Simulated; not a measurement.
# C (Fd-3m): H_i (10-fold void), q = 0, part 2 of 2

Wanted: the geometry of H_i (10-fold void) at charge 0 in C (Fd-3m), and the states that it brings. We take a cell of 128 host atoms with 1 H put in.

Plane-wave PAW DFT, PBEsol; relaxation and single points of a defect supercell.

So far: Set-up; Relaxation, PBEsol.

### 3. Levels and charges at this geometry

Level of this step: plane-wave PAW DFT, PBEsol; single point of a neutral defect supercell on the structure relaxed with PBEsol; PAW set soft_1.

The relaxed structure is kept and the sampling changed to a 2×2×2 shifted mesh. This run also reports how far each state near the gap is spread, and the spin density at the nuclei.

The sampling is now a 2×2×2 shifted mesh.

q0_M1.point/input.yaml

```yaml
crystal:
  checkpoint: "../q0_M1.relax.run"
  host: checkpoint
basis:
  ecutwfc: 420
  xc_grid: 2
hamiltonian:
  xc: pbesol
  pseudopotentials: { kind: paw, paw: { folder: soft_1 }, xc_functional: pbe }
kpoints:
  mp_grid: { grid: [2, 2, 2], shift: [0.5, 0.5, 0.5] }
magnetization:
  spin_polarized: true
  initial_magnetization: 1
  spin_locking: { lock_magnetization: hard }
scf:
  occupations: { method: fermi_dirac, width: 0.01 }
  max_iter: 100
output:
  forces: true
  eigenvalues: true
  charged_corrections:
    epsilon: 5.87
    static_epsilon: 5.87
    defect_position: [0.1875, 0.6875, 0.6875]
  eigenstates: { localisation: true }
  populations: true
  efg: {}
checkpoint:
  read: "../q0_M1.relax.run"
  write: "../q0_M1.point.run"
  compress: false
  write_wavefunctions: false
  write_every: 100000
```

Command:

```console
> dft run input.yaml --threads 4 --pin off --max-ram 7536MiB --backend cpu --events-out ev --progress --plain --runs-dir out
```

Numbers of over 12 decimals in the logs are rounded to 6 here.

The program printed:

```text
[...]
crystal.checkpoint: the structure is that of <dir>, a `relax` run, at its step 7: its result, under pbesol at a charge of 0 e; 129 atoms read, 0 with a starting moment; crystal.structure_sha256 for this input is
[...]
Crystal: 129 atoms, lattice volume = 718.100 Å³
Basis set: ecut = 420 eV, 14163 PW (Γ), exchange–correlation on 144×144×144 points (8 copies of the dense FFT grid, shifted against one another)
Bands: 386, of which v1, the nominal top of the filled ones, is band 257 counted from 1 (256 counted from 0)
Symmetry: 1 space group operations
[...]
k-points: 4 of 8 (time reversal used)
[...]
Starting moments: Σ|m| = 1 μB on 129 of 129 sites; this step starts from the density that it was given
[...]
SCF iter   6: F=-31583.263950 eV  HF=-31583.263950 eV  |F-HF|=6.66e-10  |Δ(HF+E_count)|=   1.45e-8  Δρ=8.60e-7 (↑7.41e-7 ↓8.60e-7)  dr2=1.06e-8  dr2_m=3.59e-10  M=1.000 μB ∫|m|=1.065 μB  ethr=1.95e-11  ⟨swp⟩=8.9  Hψ=10862  notcnv=0
SCF 1 converged in 6 iterations: F = -31583.263950 eV  dr2 = 1.06e-8
[...]
SCF converged after 6 iterations
Stability checked in part: among states of this total moment the steps that led to this state did not find it unstable. No probe was made; neither looks for a lower state of another moment (fixed_total_moment; see scf.lower_state_search)
Magnetization: 1.0000 μB (257.0000 up, 256.0000 down)
Absolute magnetization: 1.0673 μB (∫|ρ↑−ρ↓|, with the PAW one-centre terms)
[...]
Per-site moments (μB) at R_I (Å): [(0.000215103, 0.634469), (0.000143302, 0.634105), (0.000236639, 0.634116), [... 126 left out ...]
Free energy (F): -31583.263950 eV
[...]
Internal energy: -31583.263950 eV  (E = F + TS)
E sigma→0 (E₀):  -31583.263950 eV
Fermi energy:    16.213977 (↑ 16.814456, ↓ 15.000658) eV
[...]
--- Forces (eV/Å), atoms counted from 1 ---
  atom   1  C      0.03722281     0.03638639     0.03786266
  atom   2  C     -0.03831939    -0.03561574    -0.03687862
  [... 21 atoms left out ...]
  atom  24  C     -0.04681155    -0.04819167    -0.10704386
  [... 5 atoms left out ...]
  atom  30  C     -0.04778566    -0.10576308    -0.04516341
  atom  31  C      0.07340293     0.00473464     0.00413318
  atom  32  C     -0.01344233    -0.01698158    -0.01469180
  [... 22 atoms left out ...]
  atom  55  C      0.00282508     0.07193764     0.00520543
  atom  56  C     -0.01561370    -0.01261735    -0.01326293
  [... 4 atoms left out ...]
  atom  61  C      0.00370314     0.00445108     0.07259599
  atom  62  C     -0.01523504    -0.01471503    -0.01363093
  atom  63  C      0.03936767     0.03892721     0.03900456
  [... 65 atoms left out ...]
  atom 129  H      0.02482384     0.02551087     0.02748873
  max |Σ_I F_I| component: 8.95e-7 eV/Å
--- PAW observables at the nuclei: V_zz in 10²¹ V/m², potentials from the cell's mean, atoms counted from 1 ---
  [... 46 lines on atoms farther from the defect left out ...]
  atom  24  C  V_zz =    -0.342854   η = 0.5150   by run symmetry: allowed
            electrostatic potential = -419.178947 V   contact ρ = 860.273122 e/Å³   contact ρ_s (e/Å³): all electrons +0.408296, valence +0.420360
  [... 10 lines on atoms farther from the defect left out ...]
  atom  30  C  V_zz =    -0.342842   η = 0.5153   by run symmetry: allowed
[...]
atom  31  C  V_zz =    -0.014283   η = 0.1559   by run symmetry: allowed
[...]
atom  32  C  V_zz =    -0.346103   η = 0.5688   by run symmetry: allowed
[...]
atom  55  C  V_zz =    -0.014632   η = 0.1361   by run symmetry: allowed
[...]
atom  56  C  V_zz =    -0.345802   η = 0.5685   by run symmetry: allowed
[...]
atom  61  C  V_zz =    -0.014547   η = 0.1480   by run symmetry: allowed
[...]
atom  62  C  V_zz =    -0.345673   η = 0.5688   by run symmetry: allowed
[...]
atom  63  C  V_zz =    -0.016899   η = 0.0025   by run symmetry: allowed
[...]
atom 129  H  V_zz =    -0.011690   η = 0.0622   by run symmetry: allowed
[...]
--- Band table (eV; the first three rows and the last of 8) ---
[...]
[... further k-points left out ...]
--- Löwdin populations: 129 sites ---
  site symbol       q [e]    m [muB]
     0      C      3.9874     0.0006
     1      C      3.9870     0.0003
  [... 21 atoms left out ...]
    23      C      3.9901     0.0328
  [... 5 atoms left out ...]
    29      C      3.9901     0.0328
    30      C      4.0112     0.0020
    31      C      3.9902     0.0327
  [... 22 atoms left out ...]
    54      C      4.0112     0.0020
    55      C      3.9902     0.0326
  [... 4 atoms left out ...]
    60      C      4.0112     0.0021
    61      C      3.9902     0.0326
    62      C      4.0109     0.0015
  [... 65 atoms left out ...]
   128      H      0.8263     0.4618
  spilling = 0.003289 (of n_electrons = 513.000000)
```

Wall time 3.8 min (4 threads of Arm Neoverse V1, shared host); peak memory 5.5 GiB.

Under PBEsol at a 2×2×2 shifted mesh the largest force component on this structure is 0.11 eV/Å, so it isn't at rest in these settings.

From eigenstates.tsv, first k-point; energies on the run's zero. The participation number counts the atoms that a state is spread over, of 129; bands count from 0.

```
spin  band  energy (eV)  occupation  participation  largest share on  share
down   250       12.036        1.00           94.3               C63   0.02
down   251       12.297        1.00          128.2               C72   0.01
down   252       12.297        1.00          128.2               C34   0.01
down   253       12.821        1.00          128.2               C63   0.01
down   254       13.332        1.00          128.2               C31   0.01
down   255       13.333        1.00          128.2               C61   0.01
down   256       16.662        0.00           10.3              H129   0.29
down   257       18.068        0.00          127.9               C49   0.01
down   258       18.068        0.00          127.9               C30   0.01
down   259       18.084        0.00          124.4               C63   0.01
down   260       18.126        0.00          122.3               C61   0.01
  up   251       12.289        1.00          128.2               C97   0.01
  up   252       12.289        1.00          128.2               C34   0.01
  up   253       12.813        1.00          128.1               C63   0.01
  up   254       13.325        1.00          128.1               C33   0.01
  up   255       13.325        1.00          128.1               C71   0.01
  up   256       15.530        1.00            7.4              H129   0.35
  up   257       18.059        0.00          127.9               C24   0.01
  up   258       18.059        0.00          127.9               C30   0.01
  up   259       18.075        0.00          124.6               C63   0.01
  up   260       18.118        0.00          122.3               C61   0.01
  up   261       18.118        0.00          122.3               C55   0.01
```

Under PBEsol at the first k-point of a 2×2×2 shifted mesh, the highest filled state is spin up, spread over 7 of 129 atoms, and the lowest empty one, 1.13 eV above it, is spin down, spread over 10 of 129 atoms.

Valence electrons by atom (Löwdin), nearest atoms first, with the excess over far atoms of the same element, which can also hold differences between inequivalent host sites (the log counts sites from 0):

```
atom  distance from the centre (Å)  electrons  excess
H129                          0.01      0.826       -
 C63                          1.54      4.011   0.024
 C31                          1.54      4.011   0.024
 C55                          1.55      4.011   0.024
 C61                          1.55      4.011   0.024
 C32                          1.80      3.990   0.003
 C24                          1.80      3.990   0.003
 C56                          1.80      3.990   0.003
```

The largest moments in the atoms' spheres: H129 0.36, C128 0.02, C48 0.02, C60 0.02, C64 0.02, C24 0.02 μB.

Contact couplings A = (2/3) μ0 ge μB gN μN ρs / (2S h), for each element's most abundant magnetic isotope:

```
atom  isotope  distance from the centre (Å)  contact spin density (e/Å³)  A (MHz)
H129       1H                          0.01                         1.83   1210.0
 C24      13C                          1.80                        0.408     68.0
 C30      13C                          1.81                        0.408     68.0
 C54      13C                          1.81                        0.408     68.0
 C32      13C                          1.80                        0.401     66.8
 C56      13C                          1.80                        0.401     66.7
 C62      13C                          1.81                        0.400     66.7
C128      13C                          3.09                        0.335     55.7
 C48      13C                          3.10                        0.334     55.7
 C60      13C                          3.10                        0.334     55.6
```

### 4. Results

```yaml
charge: 0
total_moment: 1.00 μB, locked in the input
energy_gained_in_the_first_finished_relaxation_of_this_state_as_set_up: 7.74 eV, from the start as set up
largest_displacement_from_the_places_given_at_the_start: 0.03 Å
neighbours_of_h129: C 1.54, C 1.54, C 1.54, C 1.55, C 1.80, C 1.80, C 1.80, C 1.81, C 1.81, C 1.81 Å
highest_filled_state_at_the_first_k_point: spin up, spread over 7 of 129 atoms
lowest_empty_state_at_the_first_k_point: 1.13 eV above it, spin down, spread over 10 of 129 atoms
largest_moment_in_an_atom_s_sphere: 0.36 μB on H129
largest_contact_hyperfine_coupling: 1210 MHz (1H, H129)
```

**Reading.** At charge 0 the cell relaxes by 7.74 eV from its start (a figure that depends in part on that start) in its first finished relaxation; after the last one (PBEsol) atoms stand up to 0.03 Å from the places given at the start; at the first k-point the highest filled state is spread over 7 of 129 atoms and the lowest empty one lies 1.13 eV above it. place-levels (PBEsol) holds charge 0 at 1 μB, and puts (+1/0) at 2.08 eV and (0/−1) at 3.55 eV above the valence top, with a gap of 4.02 eV. The energy fell by 7.742 eV from the randomly displaced start; against the sites as typed, C56 ends farthest off, by 0.03 Å, once the mean shift is taken out. Keep in mind: PBEsol makes the gap too small and tends to spread out bound carriers; force components of up to 0.11 eV/Å remain in a run at the final settings.

[Logs are printed without paths, hosts, clocks, repeated set-up lines and the standing remarks that a program may print on its own settings, such as how far it seeks lower states.]

[Hosts, paths, dates, database ids (printed as entryN), source tags and the programs' standing remarks are cut or masked in the printed files.]

[A defect's name tells the site on which it was built; relaxed atoms can leave that site.]

[For some hosts the program warned that the k-mesh of the response run may be too coarse for force constants and the static dielectric constant; such warnings are not shown here.]
